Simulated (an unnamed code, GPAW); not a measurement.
# TiO2 (model structure): plasmons and their dispersion

Wanted: the plasmon energy of TiO2 (model structure) and how it moves with q. The cell was made here by substitution or stacking, whether or not such a phase is known. The cell is first relaxed with the unnamed code.

Calculated with GPAW 26.7.0; DFT, revPBE, plane-wave PAW (GPAW data sets), scalar-relativistic, RPA, finite momentum transfer.

## 1. Starting point

The cell holds 3 atoms: 1 Ti and 2 O. Its edges and angles: a = 2.776 Å, b = 2.776 Å, c = 28.343 Å, α = 90.0°, β = 90.0°, γ = 120.0°. All S replaced by O in a single layer of TiS2. Vacuum lies along c. The height across the vacuum is the one that the program set for its solve, not the one typed.

## 2. Relaxation

Spectra hang on bond lengths, so the cell is first brought to its minimum.

This step: DFT, revPBE, plane-wave PAW, default files, scalar-relativistic, relaxation (unnamed code).

Contents of input.yaml:

```yaml
crystal:
  lattice:
    - [2.77577665, 0.0, 0.0]
    - [-1.38788833, 2.40389309, 0.0]
    - [0.0, 0.0, 18.80316428]
  atoms:
    - { symbol: Ti, position: [0.0, 0.0, 0.50007482] }
    - { symbol: O, position: [0.66666667, 0.33333333, 0.5603973] }
    - { symbol: O, position: [0.33333333, 0.66666667, 0.4396027] }
  periodic: [true, true, false]
kpoints:
  mp_grid: { grid: [9, 9, 1] }
scf:
  occupations: { method: fermi_dirac, width: 0.05 }
hamiltonian:
  xc: revpbe
output:
  forces: true
  stress: true
relax:
  f_tol: 0.02
  max_steps: 50
  cell: {}
```

Started as:

```sh
dft run input.yaml --threads 1 --pin off --max-ram 4096MiB --backend cpu --events-out ev --progress --plain --runs-dir out
```

Numbers of over 12 decimals in the logs are rounded to 6 here.

The program printed:

```text
[...]
F+E_penalty+E_count = -3644.00989758 eV   max|allowed force component| = 2.194e-4 eV/Å   (the final SCF, on the basis selected at the relaxed cell)
  cell:  # Å, volume = 221.6741 Å³
    - [3.005191, 3.1253371654399058e-9, 0]
    - [-1.502595, 2.602571, 0]
    - [0, 0, 28.342641]
  atoms:
    - { symbol: Ti, position: [0, 0, 0.331728] }
    - { symbol: O, position: [0.666667, 0.333333, 0.365915] }
    - { symbol: O, position: [0.333333, 0.666667, 0.297542] }
[key lines of the parts left out:]
SCF converged after 9 iterations
Free energy (F): -3644.009898 eV
Fermi energy:    -6.785689 eV
P = ½ c Tr σ = 0.0166 N/m
```

The job ended after 30 s (1 thread of Arm Neoverse V2, shared host; peak memory 0.39 GiB).

With the open boundary the program solves in a cell lengthened to 28.3 Å along the normal; volumes below are of that cell.

The steps of the relaxation:

```
step  energy less that of the first step (eV)  largest force component (eV/Å)  volume (Å³)
   1                                   0.0000                          1.6165       189.12
   2                                  -0.6440                          0.2041       207.94
   3                                  -0.7104                          0.1121       216.61
   4                                  -0.7102                          0.2109       218.63
   5                                  -0.7124                          0.0056       218.69
  6*                                  -0.7685                          0.0063       218.69
   7                                  -0.7711                          0.0013       221.50
   8                                  -0.7710                          0.0002       221.67
  9*                                  -0.7731                          0.0002       221.67
```

Relaxation steps marked * repeat the geometry before them on a plane-wave basis chosen anew for their cell, so energy and pressure can jump there.

The run keeps the 6 symmetry operations that it works with, so distortions that break them were not tested.

```
cell as run  before  after  change
      a (Å)   2.776  3.005  +8.3 %
      b (Å)   2.776  3.005  +8.3 %
```

The atoms that moved most (Å, along periodic axes as changes of fractional coordinates times the final cell, across vacuum about the mean position):

```
atom     dx     dy      dz  length
  O3  0.000  0.000   0.167   0.167
  O2  0.000  0.000  -0.166   0.166
```

The relaxed structure:

```
Ti O
1.0
     3.00519    0.00000    0.00000
    -1.50260    2.60257    0.00000
     0.00000    0.00000   28.34264
Ti O
1 2
Direct
  0.00000 0.00000 0.33173
  0.66667 0.33333 0.36591
  0.33333 0.66667 0.29754
```

The relaxation ends with a largest force component of 2.2e-4 eV/Å.

## 3. Ground state

First the ground state: is it a metal or has it a gap?

This step: DFT, revPBE, plane-wave PAW (GPAW data sets), scalar-relativistic, ground state (GPAW 26.7.0).

The cell differs from the one that the last finished run ended in (c 28.343 → 18.803 Å).

Contents of gs.py:

```python
from ase import Atoms
from ase.dft.bandgap import bandgap
from gpaw import GPAW, PW, FermiDirac

atoms = Atoms(['Ti', 'O', 'O'],
              cell=[[3.00519053, 0.00000000, 0.00000000],
                    [-1.50259527, 2.60257134, 0.00000000],
                    [0.00000000, 0.00000000, 18.80316428]],
              scaled_positions=[[0.00000000, 0.00000000, 0.49999956],
                                [0.66666667, 0.33333333, 0.55153015],
                                [0.33333333, 0.66666667, 0.44846985]],
              pbc=[True, True, False])
atoms.calc = GPAW(mode=PW(450), xc='revPBE', kpts={'size': (9, 9, 1), 'gamma': True},
                  occupations=FermiDirac(0.05), maxiter=150, txt='gs.txt')
print('energy (eV)', atoms.get_potential_energy())
print('Fermi level (eV)', atoms.calc.get_fermi_level())
print('valence electrons', atoms.calc.get_number_of_electrons())
print('gap (eV)', bandgap(atoms.calc, output=None)[0])
print('direct gap (eV)', bandgap(atoms.calc, direct=True, output=None)[0])
atoms.calc.write('gs.gpw')
```

Started as:

```sh
OMP_NUM_THREADS=1 python gs.py
```

The program printed:

```text
__  _  _
 | _ |_)|_||  |
 |__||  | ||/\| - 26.7.0

Versions:
  Python: 3.12.14
  ASE:    3.29.0
  Numpy:  2.5.5
  Scipy:  1.18.1
  Libxc:  7.0.0

Input parameters:
  mode=PW(ecut=450.000000),
  kpts=MonkhorstPack(size=(9, 9, 1), gamma=True),
  maxiter=150,
  occupations=Occupations(name='fermi-dirac', width=0.05, fixmagmom=False),
  xc=XC(name='revPBE')

Diagonalizing LCAO Hamiltonian
Converting LCAO to pw mode

[...]
|         17 |         1.888 |     0.000 |
|         18 |         2.318 |     0.000 |

Gap: 2.745 eV
Transition (v -> c):
  (s=0, k=7, n=11, [0.22, 0.11, 0.00]) -> (s=0, k=0, n=12, [0.00, 0.00, 0.00])
Direct/indirect transitions are different
Direct gap: 2.877 eV
Transition at: (s=0, k=0, n=11, [0.00, 0.00, 0.00])
vacuum-level: 2.829  # V

--- standard output ---
energy (eV) -22.991245
Fermi level (eV) -4.297148
valence electrons 24.0
gap (eV) 2.745405
direct gap (eV) 2.876524
[key lines of the parts left out:]
Converged in 14 steps
Free energy:     -22.991245
dipole moment: (-4.838452, -8.380451, -0.000002)  # |e|*Ang
```

This step gave:

```
energy                 : -22.99 eV
Fermi energy           : -4.297 eV
gap on the k-mesh      : 2.745 eV
direct gap on the mesh : 2.877 eV
electrons              : 24
```

There is a gap, 2.75 eV on this mesh (points off the mesh can give less).

## 4. Bands for the response

At the fixed density, many empty bands are solved on the mesh of the response, since the spectrum sums over them.

This step: DFT, revPBE, plane-wave PAW (GPAW data sets), scalar-relativistic, bands at fixed density (GPAW 26.7.0).

Contents of nscf.py:

```python
from ase.dft.bandgap import bandgap
from gpaw import GPAW, FermiDirac

calc = GPAW('gs.gpw').fixed_density(kpts={'size': (24, 24, 1), 'gamma': True}, nbands=48, convergence={'bands': 42},
                                    occupations=FermiDirac(0.001), txt='nscf.txt')
print('gap (eV)', bandgap(calc, output=None)[0])
print('direct gap (eV)', bandgap(calc, direct=True, output=None)[0])
print('top band over the Fermi level (eV)', min(calc.get_eigenvalues(kpt=k)[41] for k in range(len(calc.get_ibz_k_points()))) - calc.get_fermi_level())
calc.write('full.gpw', mode='all')
```

Started as:

```sh
OMP_NUM_THREADS=1 python nscf.py
```

The program printed:

```text
Diagonalizing LCAO Hamiltonian
Converting LCAO to pw mode
convergence criteria:
- Maximum integral of absolute [eigenst]ate change: 4e-08 eV^2 / valence electron
maximum number of iterations: 150

SCF iterations
|iter     |      energy | eigst |  dens |
|iter:   1||             | +3.32 |       |
|iter:   2||             | +1.91 |       |
|iter:   3||             | +0.94 |       |
[...]
|iter:  13||             | -6.66 |       |
|iter:  14||             | -7.21 |       |
|iter:  15||             | -7.70c|       |
SCF steps: 15
  __  _  _
 | _ |_)|_||  |
 |__||  | ||/\| - 26.7.0

Versions:
  Python: 3.12.14
  ASE:    3.29.0
  Numpy:  2.5.5
  Scipy:  1.18.1
  Libxc:  7.0.0

Input parameters:
  mode=PW(ecut=450.000000),
  convergence={'bands': 42},
  gpts=array([15, 15, 96]),
  kpts=MonkhorstPack(size=(24, 24, 1), gamma=True),
  maxiter=150,
  nbands=48,
  occupations=Occupations(name='fermi-dirac', width=0.001, fixmagmom=False),
  parallel={},
  xc=XC(name='revPBE')

--- standard output ---
gap (eV) 2.699010
direct gap (eV) 2.876524
top band over the Fermi level (eV) 19.759573
```

This step gave:

| Property | Result |
| --- | --- |
| gap on the k-mesh | 2.699 eV |

## 5. Loss at finite momentum

The inverse dielectric function at finite momentum is what electrons and inelastic X-rays measure.

This step: DFT, revPBE, plane-wave PAW (GPAW data sets), scalar-relativistic, RPA, finite momentum transfer (GPAW 26.7.0).

Contents of eels.py:

```python
import numpy as np
from gpaw.response.df import DielectricFunction

df = DielectricFunction('full.gpw', frequencies={'type': 'nonlinear', 'domega0': 0.03, 'omega2': 8},
                        ecut=50,
                        eta=0.15,
                        nbands=42,
                        truncation='2D',
                        txt='df.txt')
for i, q_c in enumerate([[0.0000000000, 0.0833333333, 0.0000000000], [0.0000000000, 0.1666666667, 0.0000000000], [0.0000000000, 0.3333333333, 0.0000000000], [0.0000000000, 0.5000000000, 0.0000000000], [0.0000000000, 0.7500000000, 0.0000000000], [0.0000000000, 1.0000000000, 0.0000000000]]):
    df.get_eels_spectrum(xc='RPA', q_c=np.array(q_c), filename=f'eels_{i}.csv')
```

Started as:

```sh
OMP_NUM_THREADS=1 python eels.py
```

The program printed:

```text
Using integrator: PointIntegrator
NonLinearFrequencyDescriptor(from 0.000 to 85.358 eV, 526 points)
Nonperiodic BCs:  [False False  True]
Using integrator: PointIntegrator
NonLinearFrequencyDescriptor(from 0.000 to 85.358 eV, 526 points)
Nonperiodic BCs:  [False False  True]

Calculating chi0 body with:
    Ground state adapter containing:
    Number of spins: 1
    Number of kpoints: 576
    Number of irreducible kpoints: 157
    Number of completely occupied states: 12
    Number of partially occupied states: 12

    Linear response parametrization:
    q_c: [0.0, 0.0833333333, 0.0]
    Number of frequency points: 526
    Planewave cutoff: 50.0
    Number of bands: 42
    Number of planewaves: 117
    Broadening (eta): 0.15

Integrating chi0 body.

Symmetries of q_c:
    Direct symmetries (Uq -> q): 1
    Indirect symmetries (TUq -> q): 0
In total 1 allowed symmetries.

  ( 1  0  0)
  ( 0  1  0)
  ( 0  0  1)

576 groups of equivalent kpoints. 0.0% reduction.

Integral kind: spectral function
```

Numbers from this step:

```
centre of weight of the strongest loss peak in the window : 10.10 eV
```

The loss function −Im 1/ε(q,E) has structure finer than the step of the table below, so its rows give means over 1 eV, whole bins alone (the curve runs from 0 to 19.7 eV). Peaks (eV: height): q = 0.20 Å⁻¹ 10.2: 1.74; q = 0.40 Å⁻¹ 10.7: 0.981; q = 0.80 Å⁻¹ 10.8: 0.419, 14.4: 0.239; q = 1.21 Å⁻¹ 10.8: 0.168, 14.7: 0.206; q = 1.81 Å⁻¹ 11.2: 0.0516, 14.2: 0.139.

The momentum lies along (0.00, 1.00, 0.00); shown as far as the bands summed reach, 20 eV; for a sheet the height is as the program scales it. The loss function −Im 1/ε(q,E) by energy loss; means over each step:

```
energy loss (eV)  q = 0.20 Å⁻¹  q = 0.40 Å⁻¹  q = 0.80 Å⁻¹  q = 1.21 Å⁻¹  q = 1.81 Å⁻¹
               1       0.00198        9.3e-4        4.6e-4        3.0e-4        1.7e-4
               2       0.00538       0.00241       0.00120        7.5e-4        4.1e-4
               3        0.0365        0.0138       0.00653       0.00387       0.00167
               4        0.0889        0.0367        0.0168       0.00959       0.00454
               5         0.159        0.0678        0.0328        0.0287        0.0150
               6         0.151        0.0647        0.0388        0.0328        0.0238
               7         0.220        0.0916        0.0436        0.0243        0.0239
               8         0.411         0.143        0.0598        0.0344        0.0277
               9         0.861         0.284         0.111        0.0686        0.0352
              10          1.36         0.535         0.185        0.0821        0.0285
              11         0.564         0.712         0.315         0.152        0.0393
              12         0.249         0.288         0.169        0.0804        0.0313
              13         0.218         0.222         0.131        0.0795        0.0454
              14         0.212         0.230         0.197         0.158         0.117
              15         0.243         0.222         0.212         0.179        0.0960
              16         0.236         0.196         0.161         0.133        0.0705
              17         0.245         0.200         0.152         0.123        0.0673
              18         0.284         0.230         0.161         0.117        0.0654
              19         0.286         0.235         0.158         0.113        0.0712
```

## 6. Results

```yaml
centre_of_weight_of_the_strongest_loss_peak_in_the_window: 10.1 eV
```

At q = 0.20 Å⁻¹ the loss function has distinct maxima near 9.2 eV and 10.2 eV. Loss at finite momentum: the centre of weight of the main loss peak, taken over the points above half height, moves from 10.1 eV at q = 0.20 Å⁻¹ to 10.8 eV at 0.80 Å⁻¹. Heights and fine structure depend on the k-mesh and the broadening typed. The window ends at 20 eV, and stronger loss can lie above it. Excitons are missing, and the revPBE gap sets the onset of loss too low as a rule. Besides steps told in other documents, this task had 2 runs with a known fault of program or setting; those not told in a step above aren't shown.

[Machine, clock and banner lines and Python warnings are left out of the logs.]

[Logs are printed without paths, hosts, clocks, repeated set-up lines and the standing remarks that a program may print on its own settings, such as how far it seeks lower states.]

[Hosts, paths, dates, database ids (printed as entryN), source tags and the programs' standing remarks are cut or masked in the printed files.]
